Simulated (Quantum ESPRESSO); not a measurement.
# NdS2 (P4/nmm): the S K absorption edge

What does one-electron theory with a core hole give for the S K edge of NdS2 (P4/nmm)?

Method: X-ray absorption near-edge structure, plane-wave PAW LDA, one-electron final states by a Lanczos continued fraction, without spin-orbit coupling, in Quantum ESPRESSO 7.5.

**1. The structure**

The structure is tetragonal, space group P4/nmm (No. 129). Conventional cell: a = 4.022 Å, b = 4.022 Å, c = 8.031 Å, α = 90.00°, β = 90.00°, γ = 90.00°. Nearest to Nd lie 9 S at 2.92 to 2.98 Å. Nearest to S lie 5 Nd at 2.92 to 2.94 Å. Nearest to S lie 4 S at 2.84 Å and 4 Nd at 2.98 Å. Farther neighbours and most contacts between anions are not listed.

As a file:

```cif
data_structure
_symmetry_space_group_name_H-M 'P 1'
_symmetry_Int_Tables_number 1
_cell_length_a 4.0220
_cell_length_b 4.0220
_cell_length_c 8.0310
_cell_angle_alpha 90.000
_cell_angle_beta 90.000
_cell_angle_gamma 90.000
_cell_volume 129.91
loop_
_atom_site_label
_atom_site_type_symbol
_atom_site_fract_x
_atom_site_fract_y
_atom_site_fract_z
_atom_site_occupancy
Nd1 Nd 0.50000 0.00000 0.72700 1
Nd2 Nd 0.00000 0.50000 0.27300 1
S3 S 0.50000 0.00000 0.36400 1
S4 S 0.00000 0.50000 0.63600 1
S5 S 0.50000 0.50000 0.00000 1
S6 S 0.00000 0.00000 0.00000 1
```

**2. The field without a hole**

The ground state comes first: it tells whether the system has a gap, which decides how the excited electron is treated.

Input file scf.in:

```
&control
   calculation='scf', prefix='x', pseudo_dir='../pp', outdir='tmp', tprnfor=.true.
/
&system
   ibrav=0, nat=6, ntyp=4, nbnd=28
   ecutwfc=44, ecutrho=250
   occupations='smearing', smearing='mv', degauss=0.015
/
&electrons
   conv_thr=6.0e-08, electron_maxstep=120
   mixing_beta=0.5
/
ATOMIC_SPECIES
Nd 1.0 Nd.lda-spdn-kjpaw.UPF
S3 1.0 S.lda-nl-kjpaw.UPF
S 1.0 S.lda-nl-kjpaw.UPF
S4 1.0 S.lda-nl-kjpaw.UPF
CELL_PARAMETERS angstrom
  4.02200000 0.00000000 0.00000000
  0.00000000 4.02200000 0.00000000
  0.00000000 0.00000000 8.03100000
ATOMIC_POSITIONS crystal
Nd   0.50000000 0.00000000 0.72700000
Nd   0.00000000 0.50000000 0.27300000
S3   0.50000000 0.00000000 0.36400000
S    0.00000000 0.50000000 0.63600000
S4   0.50000000 0.50000000 0.00000000
S    0.00000000 0.00000000 0.00000000
K_POINTS automatic
7 7 4 0 0 0
```

Input file Nd.lda-spdn-kjpaw.ld1.in:

```
&input
   title='Nd', zed=60., rel=1, iswitch=3, dft='PZ',
   config='[Xe] 4f3.0 5d1.0 6s1.5 6p0.5'
/
&inputp
   file_pseudopw='Nd.lda-spdn-kjpaw.UPF', author='',
   lpaw=.true.,
   pseudotype=3,
   lloc=-1,
   rcloc=2.0,
   which_augfun='PSQ',
   rmatch_augfun_nc=.true.,
   nlcc=.true.,
   new_core_ps=.true.,
   rcore=1.1,
   tm=.true.,
   lgipaw_reconstruction=.true., use_paw_as_gipaw=.true.
/
6
5S  1  0  2.00  0.00  1.40  1.70  0.0
6S  2  0  1.50  0.00  1.40  1.70  0.0
5P  2  1  6.00  0.00  1.40  1.90  0.0
6P  3  1  0.50  0.00  1.40  1.90  0.0
5D  3  2  1.00  0.00  1.40  1.80  0.0
5D  3  2  0.00  2.00  1.40  1.80  0.0
```

Input file S.lda-nl-kjpaw.ld1.in:

```
&input
   title='S', zed=16., rel=1, iswitch=3, dft='PZ',
   config='[Ne] 3s2 3p4 3d-1'
/
&inputp
   file_pseudopw='S.lda-nl-kjpaw.UPF', author='',
   lpaw=.true.,
   pseudotype=3,
   lloc=2,
   which_augfun='PSQ',
   rmatch_augfun_nc=.true.,
   nlcc=.true.,
   new_core_ps=.true.,
   rcore=1.5,
   tm=.true.,
   lgipaw_reconstruction=.true., use_paw_as_gipaw=.true.
/
5
3S  1  0  2.00  0.00  1.50  1.70  0.0
3S  1  0  0.00  6.00  1.50  1.70  0.0
3P  2  1  4.00  0.00  1.50  1.70  0.0
3P  2  1  0.00  3.00  1.50  1.70  0.0
3D  3  2  0.00  1.50  1.60  1.60  0.0
```

Run with:

```console
OMP_NUM_THREADS=1 mpirun --oversubscribe --bind-to none -np 4 pw.x -nk 4 -in scf.in > scf.out
```

Output:

```text
     [... banner and references ...]
using ibrav=0 with symmetry is DISCOURAGED, use correct ibrav instead

     G-vector sticks info
     --------------------

     Using Slab Decomposition

     bravais-lattice index     =            0
     lattice parameter (alat)  =       7.6005  a.u.
     unit-cell volume          =     876.6987 (a.u.)^3
     number of atoms/cell      =            6
     number of atomic types    =            4
     number of electrons       =        46.00
     number of Kohn-Sham states=           28
     kinetic-energy cutoff     =      44.0000  Ry
     charge density cutoff     =     250.0000  Ry
     scf convergence threshold =      6.0E-08
     mixing beta               =       0.5000
     number of iterations used =            8  plain     mixing
     Exchange-correlation= SLA  PZ   NOGX NOGC
                           (   1   1   0   0   0   0   0)

     celldm(1)=   7.600478  celldm(2)=   0.000000  celldm(3)=   0.000000
     celldm(4)=   0.000000  celldm(5)=   0.000000  celldm(6)=   0.000000

     crystal axes: (cart. coord. in units of alat)
               a(1) = (   1.000000   0.000000   0.000000 )
               a(2) = (   0.000000   1.000000   0.000000 )
               a(3) = (   0.000000   0.000000   1.996768 )

     reciprocal axes: (cart. coord. in units 2 pi/alat)
               b(1) = (  1.000000  0.000000  0.000000 )
               b(2) = (  0.000000  1.000000  0.000000 )
               b(3) = (  0.000000  0.000000  0.500809 )

     PseudoPot. #1 for Nd:     Pseudo is Projector augmented-wave + core cor, Zval = 11.0

     ../pp/S.lda-nl-kjpaw.UPF
     Pseudo is Projector augmented-wave + core cor, Zval =  6.0
     Shape of augmentation charge: PSQ
     Using radial grid of 1151 points,  4 beta functions with:
                l(1) =   0
                l(2) =   0
                l(3) =   1
                l(4) =   1
     Q(r) pseudized with 0 coefficients

     ../pp/S.lda-nl-kjpaw.UPF
     Pseudo is Projector augmented-wave + core cor, Zval =  6.0
     Shape of augmentation charge: PSQ
     Using radial grid of 1151 points,  4 beta functions with:
                l(1) =   0
[...]
Q(r) pseudized with 0 coefficients

     ../pp/S.lda-nl-kjpaw.UPF
     Pseudo is Projector augmented-wave + core cor, Zval =  6.0
     Shape of augmentation charge: PSQ
     Using radial grid of 1151 points,  4 beta functions with:
[...]
l(2) =   0
                l(3) =   1
                l(4) =   1
     Q(r) pseudized with 0 coefficients

     atomic species   valence    mass     pseudopotential
     Nd               11.00     1.00000     Nd( 1.00)
     S3                6.00     1.00000     S ( 1.00)
     S                 6.00     1.00000     S ( 1.00)
     S4                6.00     1.00000     S ( 1.00)

      4 Sym. Ops. (no inversion) found

   Cartesian axes

     site n.     atom                  positions (alat units)
         1        Nd     tau(   1) = (   0.5000000   0.0000000   1.4516502  )
         2        Nd     tau(   2) = (   0.0000000   0.5000000   0.5451176  )
         3        S3     tau(   3) = (   0.5000000   0.0000000   0.7268235  )
         4        S      tau(   4) = (   0.0000000   0.5000000   1.2699443  )
         5        S4     tau(   5) = (   0.5000000   0.5000000   0.0000000  )
         6        S      tau(   6) = (   0.0000000   0.0000000   0.0000000  )

     number of k points=    48  Marzari-Vanderbilt smearing, width (Ry)=  0.0150
                       cart. coord. in units 2pi/alat
        k(    1) = (   0.0000000   0.0000000   0.0000000), wk =   0.0102041
        k(    2) = (   0.0000000   0.0000000   0.1252023), wk =   0.0204082
        k(    3) = (   0.0000000   0.0000000  -0.2504047), wk =   0.0102041
        k(    4) = (   0.0000000   0.1428571   0.0000000), wk =   0.0204082
[...]
estimated scf accuracy    <       0.00003278 Ry

     iteration #  7     ecut=    44.00 Ry     beta= 0.50
[...]
total energy              =   -1227.01880904 Ry
     estimated scf accuracy    <       0.00004175 Ry

     iteration #  8     ecut=    44.00 Ry     beta= 0.50
     Davidson diagonalization with overlap
     ethr =  7.13E-08,  avg # of iterations =  2.0

     total energy              =   -1227.01881285 Ry
     estimated scf accuracy    <       0.00000256 Ry

     iteration #  9     ecut=    44.00 Ry     beta= 0.50
     Davidson diagonalization with overlap
     ethr =  5.56E-09,  avg # of iterations =  4.2

     total energy              =   -1227.01881377 Ry
     estimated scf accuracy    <       0.00000015 Ry

     iteration # 10     ecut=    44.00 Ry     beta= 0.50
     Davidson diagonalization with overlap
     ethr =  3.26E-10,  avg # of iterations =  2.8

     End of self-consistent calculation

          k = 0.0000 0.0000 0.0000 (  4269 PWs)   bands (ev):

   -28.1898 -28.1831  -9.5799  -9.2774  -9.2045  -9.2045  -9.1748  -9.1748
    -4.5708  -2.4392  -2.2156  -1.3144   4.9392   5.0144   5.0144   6.0949
     6.8624   7.2765   7.2765   8.3763   8.3763   9.1272   9.6307  10.0597
    10.0597  11.6379  12.0668  12.2180

          k = 0.0000 0.0000 0.1252 (  4288 PWs)   bands (ev):

   -28.1892 -28.1838  -9.5400  -9.3257  -9.2011  -9.2011  -9.1782  -9.1782
    -4.5012  -2.5997  -2.1450  -1.3143   4.9704   5.0214   5.0214   6.3479
[...]
10.0940  11.7116  11.9709  12.2747

          k = 0.0000 0.0000-0.2504 (  4320 PWs)   bands (ev):

[...]
10.1945  11.2684  12.3863  12.5282

          k = 0.0000 0.1429 0.0000 (  4300 PWs)   bands (ev):

[...]
10.1954  11.7793  11.7953  12.3531

          k = 0.0000 0.1429 0.1252 (  4310 PWs)   bands (ev):

[...]
10.4020  11.5446  12.0309  12.0887

          k = 0.0000 0.1429-0.2504 (  4302 PWs)   bands (ev):

[...]
k = 0.0000 0.2857 0.0000 (  4310 PWs)   bands (ev):

[...]
k = 0.0000 0.2857-0.2504 (  4314 PWs)   bands (ev):

[...]
k = 0.0000 0.4286-0.2504 (  4312 PWs)   bands (ev):

[...]
k = 0.1429 0.1429-0.2504 (  4318 PWs)   bands (ev):

[...]
k = 0.2857 0.1429-0.1252 (  4322 PWs)   bands (ev):

[...]
k = 0.4286 0.1429-0.1252 (  4316 PWs)   bands (ev):

[...]
k = 0.4286 0.1429 0.2504 (  4330 PWs)   bands (ev):

[...]
k = 0.4286 0.2857 0.0000 (  4332 PWs)   bands (ev):

[...]
12.2701  12.3586  13.6119  13.6850

          k = 0.4286 0.2857-0.1252 (  4327 PWs)   bands (ev):

[...]
12.4556  12.5801  13.0568  13.4107

          k = 0.4286 0.2857 0.2504 (  4330 PWs)   bands (ev):

   -28.1638 -28.1631  -9.5204  -9.5111  -9.3590  -9.3508  -9.2972  -9.2855
    -3.2178  -2.7810  -2.1433  -2.0725   3.8991   4.5171   5.8518   6.0061
     6.0864   6.2830   7.1570   7.6006   7.7651   7.7768   9.4655  10.3956
    12.3932  12.4520  13.1812  13.3774

     the Fermi energy is     9.3299 ev

!    total energy              =   -1227.01881376 Ry
     total all-electron energy =    -41653.720645 Ry
     estimated scf accuracy    <       0.00000004 Ry
     smearing contrib. (-TS)   =       0.00046356 Ry
     internal energy E=F+TS    =   -1227.01927732 Ry

     The total energy is F=E-TS. E is the sum of the following terms:
     one-electron contribution =       6.50108126 Ry
     hartree contribution      =      22.56307915 Ry
     xc contribution           =    -156.97534075 Ry
     ewald contribution        =    -200.69934763 Ry
     one-center paw contrib.   =    -898.40874936 Ry

     convergence has been achieved in  10 iterations

     Forces acting on atoms (cartesian axes, Ry/au):

     atom    1 type  1   force =     0.00000000    0.00000000   -0.00743051
     atom    2 type  1   force =     0.00000000    0.00000000    0.00744349
     atom    3 type  2   force =     0.00000000    0.00000000    0.00120197
     atom    4 type  3   force =     0.00000000    0.00000000   -0.00119548
     atom    5 type  4   force =     0.00000000    0.00000000   -0.00000980
     atom    6 type  3   force =     0.00000000    0.00000000   -0.00000968

     Total force =     0.010653     Total SCF correction =     0.000755

     XML data file, charge density, pseudopotentials, collected wavefunctions

=------------------------------------------------------------------------------=
   JOB DONE.
=------------------------------------------------------------------------------=
```

Wall time 34 s (4 MPI ranks of Intel Xeon Platinum 8259CL at 2.50GHz (Skylake/Cascade Lake), shared host); peak memory 0.17 GiB; 2.3 min of CPU time.

Absorbing atoms carry a label of their own (element plus a letter or digit), as the spectrum program needs them as separate species.

The mesh shows no gap, so the system is treated as a metal and the core electron is put at the Fermi level (neutral cell).

**3. Spectrum without a core hole, S atom 3**

This cheap baseline ignores the attraction of the hole: it shows the absorber's empty states as they are in the ground state.

The absorber has 1 Nd at 2.92 Å and 4 Nd at 2.94 Å (5-fold, site symmetry 4mm).

Input file xspectra.in:

```
&input_xspectra
   calculation='xanes_dipole', edge='K'
   prefix='x', outdir='tmp', xiabs=2, xe0=9.3299
   xonly_plot=.false., x_save_file='xanes.sav'
   xniter=3000, xcheck_conv=20, xerror=0.005
   xcoordcrys=.false., xepsilon(1)=1, xepsilon(2)=0, xepsilon(3)=0
/
&plot
   xnepoint=413, xemin=-10, xemax=45, terminator=.true., cut_occ_states=.true.
   xgamma=0.4
/
&pseudos
   filecore='../S.wfc'
/
&cut_occ
   cut_desmooth=0.1, cut_stepl=0.05, cut_stepu=0.05, cut_ierror=1e-5
/
7 7 4 0 0 0
```

Run with:

```console
OMP_NUM_THREADS=1 mpirun --oversubscribe --bind-to none -np 4 xspectra.x -nk 4 -in xspectra.in > xspectra.out
```

Output:

```text
     [... banner and references ...]
Reading input_file

     calculation: xanes_dipole

     xepsilon  [cartesian coordinates]:   1.000000   0.000000   0.000000

     xonly_plot: FALSE
        => complete calculation: Lanczos + spectrum plot

     filecore (core-wavefunction file): ../S.wfc

     main plot parameters:
        cut_occ_states: TRUE
        gamma_mode:  constant
        -> using xgamma [eV]:  0.40
        xemin [eV]: -10.00
        xemax [eV]:  45.00
        xnepoint:  413
        xe0 [eV]:   9.329900 (energy zero read in input file)

[...]
Results of STEP 1 successfully written in x_save_file
     x_save_file name:
     ->  xanes.sav
     x_save_file version:  2

     ... End STEP 1 ...

     ... Begin STEP 2 ...

     The spectrum is calculated using the following parameters:
        xe0 [eV]:    9.3299
        the occupied states are elimintate from the spectrum
        xemin [eV]: -10.00
        xemax [eV]:  45.00
        xnepoint:  413
        constant broadening parameter [eV]:    0.400
        Core level energy [eV]:  -2472.
         (from electron binding energy of neutral atoms in X-ray data booklet)

     Cross-section successfully written in xanes.dat

     ... End STEP 2 ...

                                END JOB XSpectra
```

Run time: 2.5 min. Hardware: 4 MPI ranks; peak memory 0.12 GiB.

The S K spectrum, S atom 3, no core hole (energy from the energy zero of the input (xe0, at the border of filled and empty states); intensity scaled to a mean of 1 over the first 20 eV; the points at xe0, where the cut of filled states can leave a spike, are interpolated; polarised curves are means over the symmetry-equivalent atoms):

```tsv
E (eV)	isotropic	ε ⊥ c	ε ∥ c
-2.0	0.04	0.04	0.03
-1.0	0.05	0.06	0.04
0.0	0.14	0.16	0.08
1.0	0.22	0.28	0.11
2.0	0.28	0.33	0.19
3.0	0.67	0.68	0.67
4.0	1.02	1.09	0.89
5.0	1.80	1.77	1.86
6.0	1.54	1.66	1.30
7.0	0.90	0.93	0.84
8.0	0.96	1.07	0.75
9.0	1.34	1.47	1.08
10.0	1.29	1.29	1.28
11.0	1.60	1.56	1.68
12.0	1.28	1.13	1.56
13.0	1.02	0.99	1.07
14.0	0.72	0.72	0.74
15.0	0.65	0.69	0.58
16.0	0.79	0.74	0.89
17.0	0.99	1.02	0.92
18.0	1.27	1.23	1.36
19.0	1.16	1.14	1.20
20.0	1.17	1.14	1.24
21.0	1.19	1.18	1.20
22.0	1.10	1.12	1.08
23.0	0.93	0.96	0.88
24.0	0.83	0.87	0.75
25.0	0.91	0.93	0.86
26.0	0.99	0.99	0.98
27.0	1.00	0.96	1.06
28.0	0.87	0.81	0.99
29.0	0.86	0.90	0.77
30.0	0.85	0.92	0.70
31.0	0.84	0.92	0.67
32.0	0.76	0.82	0.64
```

Main maxima below 24 eV (height): 5.2 eV (1.88), 9.1 eV (1.35), 10.7 eV (1.67), 18.0 eV (1.27) and 20.8 eV (1.19). A K edge sees empty p states on the absorber.

**4. Another broadening**

The final state's lifetime shortens with energy, so measured features broaden above the edge; the saved Lanczos coefficients are redrawn with a width that grows.

Input file xspectra_plot.in:

```
&input_xspectra
   calculation='xanes_dipole', edge='K'
   prefix='x', outdir='tmp', xiabs=2, xe0=9.3299
   xonly_plot=.true., x_save_file='xanes.sav'
   xniter=3000, xcheck_conv=20, xerror=0.005
   xcoordcrys=.false., xepsilon(1)=1, xepsilon(2)=0, xepsilon(3)=0
/
&plot
   xnepoint=413, xemin=-10, xemax=45, terminator=.true., cut_occ_states=.true.
   gamma_mode='variable', gamma_energy(1)=4, gamma_energy(2)=25, gamma_value(1)=0.3, gamma_value(2)=2.5
/
&pseudos
   filecore='../S.wfc'
/
&cut_occ
   cut_desmooth=0.1, cut_stepl=0.05, cut_stepu=0.05, cut_ierror=1e-5
/
7 7 4 0 0 0
```

Run with:

```console
OMP_NUM_THREADS=1 xspectra.x -in xspectra_plot.in > xspectra_plot.out
```

Output:

```text
     [... banner and references ...]
Reading input_file
     -------------------------------------------------------------------------

     calculation: xanes_dipole

     xonly_plot: TRUE
        => only the spectrum plot

     main plot parameters:
        cut_occ_states: TRUE
        gamma_mode:  variable
        -> first, constant up to point ( 4.00, 0.30) [eV]
        -> then, linear up to point (25.00, 2.50) [eV]
        -> finally, constant up to xemax
        xemin [eV]: -10.00
        xemax [eV]:  45.00
        xnepoint:  413
[...]
xemin [eV]: -10.00
        xemax [eV]:  45.00
        xnepoint:  413
        energy-dependent broadening parameter:
         -> first, constant up to point ( 4.00, 0.30) [eV]
         -> then, linear up to point (25.00, 2.50) [eV]
         -> finally, constant up to xemax
        Core level energy [eV]:  -2472.
         (from electron binding energy of neutral atoms in X-ray data booklet)

     Cross-section successfully written in xanes.dat

     -------------------------------------------------------------------------
                                END JOB XSpectra
     -------------------------------------------------------------------------
[key lines of the parts left out:]
Fermi level [eV]:   9.6502
```

It took 7.1 s on 1 MPI rank; peak memory 0.05 GiB.

With a Lorentzian half width 0.3 eV up to 4 eV, rising linearly to 2.5 eV at 25 eV, the maxima are 5.2 eV (1.89), 10.7 eV (1.38) and 19.2 eV (1.08).

(Part 1 of 4 ends here.)

[Banner, clock and machine lines of the logs are left out without a mark of their own.]

[Logs are printed without paths, hosts, clocks, repeated set-up lines and the standing remarks that a program may print on its own settings, such as how far it seeks lower states.]

[Hosts, paths, dates, database ids (printed as entryN), source tags and the programs' standing remarks are cut or masked in the printed files.]

[Lists of maxima count a maximum above −3 eV only where it reaches 4 % of the highest in the window and stands out from its surroundings by 2 % of it (1.5 % where it reaches 55 %); shoulders and weaker maxima are passed over, and of the rest the first, up to two pre-edge ones and the few strongest are named.]
